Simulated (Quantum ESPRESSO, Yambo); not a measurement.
# WO3 (Pm-3m): G0W0 with Yambo, start to end, part 2 of 3

How does a plane-wave GW calculation on WO3 (Pm-3m) run from the first input to the gap?

Quantum ESPRESSO 7.5 and Yambo 5.3.0; PBEsol and many-body steps on it, plane waves. Known limits of the many-body steps: not at the basis limit; no spin-orbit coupling; coarse k mesh.

So far. Step 2 (Ground state): The gap is indirect, with the least direct gap 1.05 eV higher. Step 3 (Bands along the symmetry lines): The gap is 0.585 eV, as in the run before at this level.

## Step 4: Empty states on the mesh, 4×4×4 mesh, 97 bands

Level of this step: DFT, PBEsol, plane waves, norm-conserving pseudopotentials (Quantum ESPRESSO).

The sums over transitions need many empty states on a uniform mesh; this step solves for them.

pw.in reads:

```
&control
  calculation = 'nscf'
  prefix = 'x'
  outdir = 'o'
  pseudo_dir = 'pseudo'
/
&system
  ibrav = 0
  nat = 4
  ntyp = 2
  ecutwfc = 72.0
  nbnd = 97
  force_symmorphic = .true.
/
&electrons
  conv_thr = 1e-9
  electron_maxstep = 80
  diago_full_acc = .true.
  diago_thr_init = 5e-6
/
ATOMIC_SPECIES
  W 183.84 W.upf
  O 15.999 O.upf
CELL_PARAMETERS angstrom
  3.8062047500 0.0000000000 0.0000000000
  0.0000000000 3.8062047500 0.0000000000
  0.0000000000 0.0000000000 3.8062047500
ATOMIC_POSITIONS crystal
  W 0.0000000000 0.0000000000 0.0000000000
  O 0.0000000000 0.0000000000 0.5000000000
  O 0.0000000000 0.5000000000 0.0000000000
  O 0.5000000000 0.0000000000 0.0000000000
K_POINTS automatic
  4 4 4 0 0 0
```

Command:

```sh
> OMP_NUM_THREADS=1 mpirun -n 4 pw.x -nk 4 -in pw.in > pw.out
```

The program printed:

```text
[banner, memory and clock lines left out]
Program PWSCF v.7.5 starts

     Atomic positions and unit cell read from directory:
     o/x.save/

     Message from routine setup:
     using ibrav=0 with symmetry is DISCOURAGED, use correct ibrav instead

     G-vector sticks info

     bravais-lattice index     =            0
     lattice parameter (alat)  =       7.1927  a.u.
     unit-cell volume          =     372.1115 (a.u.)^3
     number of atoms/cell      =            4
     number of atomic types    =            2
     number of electrons       =        32.00
     number of Kohn-Sham states=           97
     kinetic-energy cutoff     =      72.0000  Ry
     charge density cutoff     =     288.0000  Ry
     Exchange-correlation= PBESOL
                           (   1   4  10   8   0   0   0)

     celldm(1)=   7.192685  celldm(2)=   0.000000  celldm(3)=   0.000000
     celldm(4)=   0.000000  celldm(5)=   0.000000  celldm(6)=   0.000000

     crystal axes: (cart. coord. in units of alat)
               a(1) = (   1.000000   0.000000   0.000000 )
               a(2) = (   0.000000   1.000000   0.000000 )
               a(3) = (   0.000000   0.000000   1.000000 )

     reciprocal axes: (cart. coord. in units 2 pi/alat)
               b(1) = (  1.000000  0.000000  0.000000 )
               b(2) = (  0.000000  1.000000  0.000000 )
               b(3) = (  0.000000  0.000000  1.000000 )
     Pseudo is Norm-conserving + core correction, Zval = 14.0
     Generated using ONCVPSP code by D. R. Hamann
     Using radial grid of 1396 points,  8 beta functions with:
     Pseudo is Norm-conserving + core correction, Zval =  6.0
     Generated using ONCVPSP code by D. R. Hamann
     Using radial grid of  936 points,  5 beta functions with:
     W                14.00   183.84000     W ( 1.00)
     O                 6.00    15.99900     O ( 1.00)

     48 Sym. Ops., with inversion, found

   Cartesian axes

     site n.     atom                  positions (alat units)
         1        W      tau(   1) = (   0.0000000   0.0000000   0.0000000  )
         2        O      tau(   2) = (   0.0000000   0.0000000   0.5000000  )
         3        O      tau(   3) = (   0.0000000   0.5000000   0.0000000  )
         4        O      tau(   4) = (   0.5000000   0.0000000   0.0000000  )

     number of k points=    10
                       cart. coord. in units 2pi/alat
        k(    1) = (   0.0000000   0.0000000   0.0000000), wk =   0.0312500
        k(    2) = (   0.0000000   0.0000000   0.2500000), wk =   0.1875000
        k(    3) = (   0.0000000   0.0000000  -0.5000000), wk =   0.0937500
[...]
k(    9) = (   0.2500000  -0.5000000  -0.5000000), wk =   0.1875000
        k(   10) = (  -0.5000000  -0.5000000  -0.5000000), wk =   0.0312500

     Dense  grid:    30839 G-vectors     FFT dimensions: (  40,  40,  40)

     The potential is recalculated from file :
     o/x.save/charge-density

     Starting wfcs are   22 randomized atomic wfcs +   75 random wfcs

     Band Structure Calculation

     End of band structure calculation

          k = 0.0000 0.0000 0.0000 (  3887 PWs)   bands (ev):

   -68.8568 -33.0498 -33.0498 -33.0498 -12.3874 -11.5730 -11.5730   2.8090
     2.8090   2.8090   4.7542   4.7542   4.7542   4.8787   4.8787   4.8787
     6.5158   6.5158   6.5158  11.5515  11.5515  12.7084  20.2008  20.2241
[...]
74.8512

          k = 0.0000 0.0000 0.2500 (  3851 PWs)   bands (ev):

[...]
73.8958

          k = 0.0000 0.0000-0.5000 (  3868 PWs)   bands (ev):

[...]
65.3754  65.3754  66.3446  67.8322  67.9858  69.3213  69.3784  69.3784
    70.4603  70.4603  72.5581  72.5581  73.2721  73.7940  74.6671  74.8628
    74.8630

          k = 0.0000 0.2500 0.2500 (  3824 PWs)   bands (ev):

     [... further k-points ...]

     highest occupied, lowest unoccupied level (ev):     5.9305    6.5158

     XML data file, pseudopotentials, collected wavefunctions
```

Run time: 11 s. Hardware: 4 MPI ranks of Arm Neoverse V1, shared host; peak memory 0.33 GiB.

Numbers from this step:

```
gap                                                           : 0.5853 eV
k of the valence top                                          : -0.5, -0.5, -0.5
k of the conduction bottom                                    : 0, 0, 0
least direct gap                                              : 1.637 eV
k points computed                                             : 10
lowest point of the top converged band, above the valence top : 67.9653 eV
```

On this mesh the gap is 0.585 eV.

## Step 5: Conversion and set-up

This step: Yambo 5.3.0; conversion and set-up on PBEsol, plane waves, norm-conserving pseudopotentials.

The states are converted to the many-body program's format and the q mesh is built.

Command:

```sh
> (cd o/x.save; p2y > p2y.log; mv SAVE ../..); yambo > setup.log
```

The program printed:

```text
 Yambo, version 5.3.0

 [02] CORE Variables Setup
 =========================

  [02.01] Unit cells
  ==================

  Cell kind             :  CUB
  Atoms in the cell     :  W  O
  number of W  atoms    :  1
  number of O  atoms    :  3

  List of atomic masses
  Mass of W     :  183.8400
  Mass of O     :  15.99900

  List of atomic coordinates    : [cc]
  W1       :  0.000000  0.000000  0.000000  order 1
  O1       :  0.000000  0.000000  3.596342  order 2
  O2       :  0.000000  3.596342  0.000000  order 3
  O3       :  3.596342  0.000000  0.000000  order 4

  Alat factors          :  7.192685  7.192685  7.192685 [a.u.]
  Direct lattice volume :  372.1115 [a.u.]
  Direct lattice vectors:  A[ 1 ]  A[ 2 ]  A[ 3 ]
   A[ 1 ]:  1.000000  0.000000  0.000000  [iru]
   7.192685  0.000000  0.000000  [cc]
   A[ 2 ]:  0.000000  1.000000  0.000000  [iru]
   0.000000  7.192685  0.000000  [cc]
   A[ 3 ]:  0.000000  0.000000  1.000000  [iru]
   0.000000  0.000000  7.192685  [cc]

  Recip. lattice volume :  0.666602 [a.u.]
  Recip. lattice vectors:  B[ 1 ]  B[ 2 ]  B[ 3 ]
   B[ 1 ]:  1.000000  0.000000  0.000000  [iku]
   0.873552  0.000000  0.000000  [cc]
   B[ 2 ]:  0.000000  1.000000  0.000000  [iku]
   0.000000  0.873552  0.000000  [cc]
   B[ 3 ]:  0.000000  0.000000  1.000000  [iku]
   0.000000  0.000000  0.873552  [cc]

  [02.02] Symmetries
  ==================

  Inversion symmetry    : yes
  Spatial inversion     : yes
  Inversion index       :  25
  K-space Time-reversal : no
  Magnetic symmetries   : no
  Group table correct   : yes
  Symmetries units      :  [cc]

   [S  1]:  1.000000  0.000000  0.000000  0.000000  1.000000  0.000000  0.000000  0.000000  1.000000
   [S  2]: -1.000000  0.000000  0.000000  0.000000 -1.000000  0.000000  0.000000  0.000000  1.000000
   [S  3]: -1.000000  0.000000  0.000000  0.000000  1.000000  0.000000  0.000000  0.000000 -1.000000
[...]
[... 36 further rows ...]
   [S 47]:  0.000000  1.000000  0.000000  0.000000  0.000000 -1.000000  1.000000  0.000000  0.000000
   [S 48]:  0.000000 -1.000000  0.000000  0.000000  0.000000  1.000000  1.000000  0.000000  0.000000

  [02.03] Reciprocal space
  ========================

  nG shells         :   317
  nG charge         :  30839
  nG WFs            :   4929
  nC WFs            :   3887
  G-vecs. in first 31 shells:  [ Number ]
     1    7   19   27   33   57   81   93  123
    147   171   179   203   251   257   305   341   365
    389   437   461   485   515   587   619   691   739
    751   799   847   895
  ...
  Shell energy in first 31 shells:  [ mHa ]
    0.00000      381.547      763.093      1144.64      1526.19      1907.73      2289.28      3052.37      3433.92
    3815.47      4197.01      4578.56      4960.11      5341.65      6104.75      6486.29      6867.84      7249.39
[...]
BZ  K-points                                      :   64

  K/Q-points units:
  rlu = crystal or reduced units; cc = cartesian coordinates; iku = interal k-units

  K [ 1]         [rlu]:  0.000000  0.000000  0.000000
         WF components:   3887
  K [ 2]         [rlu]:  0.000000  0.000000  0.250000
         WF components:   3851
  K [ 3]         [rlu]:  0.000000  0.000000 -0.500000
         WF components:   3868
[...]
K [ 8]         [rlu]:  0.250000  0.250000 -0.500000
[...]
K [ 9]         [rlu]:  0.250000 -0.500000 -0.500000
         WF components:   3832
  K [10]         [rlu]: -0.500000 -0.500000 -0.500000
         WF components:   3840

  [02.05] Energies & Occupations
  ==============================

  [X] === General ===
  [X] Electronic Temperature                        :  0.000000  0.000000 [eV K]
  [X] Bosonic    Temperature                        :  0.000000  0.000000 [eV K]
  [X] Finite Temperature mode                       : no
  [X] El. density                                   :  0.58033E+24 [cm-3]
  [X] Fermi Level                                   :  5.930474 [eV]

  [X] === Gaps and Widths ===
  [X] Conduction Band Min                           :  0.585310 [eV]
  [X] Valence Band Max                              :  0.000000 [eV]
  [X] Filled Bands                                  :  16
  [X] Empty Bands                                   :   17   97
  [X] Direct Gap                                    :  1.637047 [eV]
  [X] Direct Gap localized at k                     :  1
  [X] Indirect Gap                                  :  0.585310 [eV]
  [X] Indirect Gap between kpts                     :  10   1
  [X] Last valence band width                       :  1.084427 [eV]
  [X] 1st conduction band width                     :  4.925426 [eV]

  E @ K [ 1]:  [eV]
  -74.78727 -38.98028 -38.98028 -38.98028 -18.31790 -17.50351 -17.50351  -3.12149
  -3.121487 -3.121487 -1.176280 -1.176280 -1.176280 -1.051737 -1.051737 -1.051737
    0.58531   0.58531   0.58531   5.62098   5.62098   6.77797  14.27037  14.29366
[...]
occ @ K [ 1]
[...]
E @ K [ 2]:  [eV]
[...]
occ @ K [ 2]
[...]
E @ K [ 3]:  [eV]
[...]
occ @ K [ 3]
[...]
E @ K [ 8]:  [eV]
[...]
occ @ K [ 8]
[...]
E @ K [ 9]:  [eV]
[...]
occ @ K [ 9]
[...]
E @ K [10]:  [eV]
[...]
occ @ K [10]
[...]
0.000000  0.000000  0.000000  0.000000  0.000000  0.000000  0.000000  0.000000
   0.000000  0.000000  0.000000  0.000000  0.000000  0.000000  0.000000  0.000000

 [03] Transferred momenta grid and indexing
 ==========================================

 IBZ Q-points                                      :  10
 BZ  Q-points                                      :   64

 K/Q-points units:
 rlu = crystal or reduced units; cc = cartesian coordinates; iku = interal k-units

 Q [ 1]         [rlu]:  0.000000  0.000000  0.000000
 Q [ 2]         [rlu]:  0.000000  0.000000  0.250000
 Q [ 3]         [rlu]:  0.000000  0.000000 -0.500000
[...]
Q [ 8]         [rlu]:  0.250000  0.250000 -0.500000
 Q [ 9]         [rlu]:  0.250000 -0.500000 -0.500000
 Q [10]         [rlu]: -0.500000 -0.500000 -0.500000

  [03.01] X indexes
  =================

   [03.01.01] Sigma indexes
   ========================

 [06] Game Over & Game summary
```

(Continued in part 3 of 3.)

[Paths, hosts, dates, memory and timing lines, banners, echoed tables and standing remarks are left out of the program output.]

[Logs are printed without paths, hosts, clocks, repeated set-up lines and the standing remarks that a program may print on its own settings, such as how far it seeks lower states.]

[Runs of the session that timed out or met a known fault of the program may be left out.]

[Hosts, paths, dates, database ids (printed as entryN), source tags and the programs' standing remarks are cut or masked in the printed files.]
